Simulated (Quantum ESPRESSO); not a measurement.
# K: pressure against volume, fitted and tested on a withheld row

The database entry behind the starting cell lists a temperature near 5 K, so it need not match the best structure at ambient conditions.

System: K, 1 K in the cell, space group Im-3m. From the study “K (Im-3m): a volume series of phonon spectra”.

Method: DFT PBE+D3(BJ), scalar-relativistic, plane waves, GBRV ultrasoft pseudopotentials (Quantum ESPRESSO 7.5). Settings shared by all rows: cutoff 40 Ry, 10×10×10 k-mesh, Marzari-Vanderbilt occupations, smearing width 0.02 Ry, SCF threshold 1.00e-12 Ry. The printed pressures lie 0.59 GPa below −dE/dV of the same runs on average, in a series that spans 0.43 GPa: energy and stress disagree, as they do when the basis is incomplete, so the pressures are not converged, and volume, bulk modulus and expansion from the fit are rough.

Each row is one run; the cell is scaled evenly and the fractional positions agree within 0.0002.

Results; the value marked ? is withheld (times on 4 MPI ranks of Arm Neoverse V2, shared host):

```csv
volume (Å³/atom),pressure (GPa),time
63.052,-0.200,8.2 s
64.338,?,7.5 s
65.625,-0.389,7.5 s
66.912,-0.470,7.7 s
68.199,-0.544,9 s
69.807,-0.627,7 s
```

Fit the rows given and predict the pressure at volume = 64.338 Å³/atom.

**Law.** The bulk modulus is B = −dP/d ln V, and it changes with volume, so the pressure is fitted as a parabola in u = ln(V/66.912). In symbols, P = c0 + c1 u + c2 u², with pressure in GPa.

**Fit.** Least squares on 5 rows gives c0 = -0.47026, c1 = -4.04935 and c2 = 8.36089.

```csv
volume (Å³/atom),u,computed,fit,computed − fit
63.052,-0.059419,-0.200,-0.2001,0.0001
65.625,-0.019422,-0.389,-0.3885,-0.0005
66.912,0,-0.470,-0.4703,0.0003
68.199,0.019052,-0.544,-0.5444,0.0004
69.807,0.042356,-0.627,-0.6268,-0.0002
```

At V = 66.912, where u = 0, the slope gives B = −dP/d ln V = 4.05 GPa.

The printed pressures lie about 0.6 GPa under −dE/dV of the same runs, a sign of an unconverged basis, so the zero of this fit need not be the minimum of the energy.

**Prediction.** At volume = 64.338 Å³/atom, u = -0.039228, so the law predicts -0.2985 GPa. The computed value is -0.299 GPa, within one unit of its last digit of the prediction. The row lies between fitted rows, so this is an interpolation. The miss is of the size of the rounding of the printed values.

[Logs are printed without paths, hosts, clocks, repeated set-up lines and the standing remarks that a program may print on its own settings, such as how far it seeks lower states.]

[Hosts, paths, dates, database ids (printed as entryN), source tags and the programs' standing remarks are cut or masked in the printed files.]

[A step with changed settings may run another functional than the one named; its input shows which.]
